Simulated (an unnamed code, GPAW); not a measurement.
# What a zero-field muon signal says of the site in ZnF2

Positive muons stop in ZnF2. The zero-field polarisation below is simulated for a site relaxed by PBE, from the dipoles of the nearest spin-1/2 nuclei alone.

Zero field, powder, muon with the nuclei of the cluster table alone, static positions. The muon polarisation, P(t) by time:

time (μs), muon polarisation, P(t) and a bar from the least value:
```
      0.0      1.000 ##############################
      0.5      0.560 ##############
      1.0      0.153 
      1.5      0.505 ############
      2.0      0.703 ###################
      2.5      0.390 ########
      3.0      0.368 ########
      3.5      0.534 ##############
      4.0      0.311 ######
      4.5      0.291 #####
      5.0      0.791 #######################
      5.5      0.801 #######################
      6.0      0.231 ###
      6.5      0.295 #####
      7.0      0.859 #########################
      7.5      0.734 #####################
      8.0      0.251 ####
      8.5      0.348 #######
      9.0      0.538 ##############
      9.5      0.350 #######
     10.0      0.426 ##########
     10.5      0.707 ####################
     11.0      0.438 ##########
     11.5      0.160 
     12.0      0.649 ##################
     12.5      0.990 ##############################
     13.0      0.471 ###########
     13.5      0.162 
     14.0      0.570 ###############
     14.5      0.687 ###################
     15.0      0.358 #######
```

**Question.** Which nuclei are coupled to the muon, and how far away are they?

The cluster is ¹⁹F at 1.15 Å and ¹⁹F at 1.15 Å. The muon's nearest atoms: F 1.15 Å, F 1.15 Å, Zn 2.42 Å, Zn 2.42 Å. Other geometries may fit nearly as well.

Wall times in the study that this comes from, which may hold more runs than are used here (Zn8HF16, 25 atoms, k-mesh 2×2×1), on shared hosts:

| program | run | level | charge | cutoff | hardware | runs | wall time |
| --- | --- | --- | --- | --- | --- | --- | --- |
| unnamed code | relaxation of atoms | PBE | +1 | 420 eV | 4 threads of Arm Neoverse V1 | 2 | 16 to 29 s each |
| unnamed code | relaxation of atoms | PBE, spin-polarised | 0 | 420 eV | 4 threads of Arm Neoverse V1 | 2 | 24 to 35 s each |

[Logs are printed without paths, hosts, clocks, repeated set-up lines and the standing remarks that a program may print on its own settings, such as how far it seeks lower states.]

[Hosts, paths, dates, database ids (printed as entryN), source tags and the programs' standing remarks are cut or masked in the printed files.]
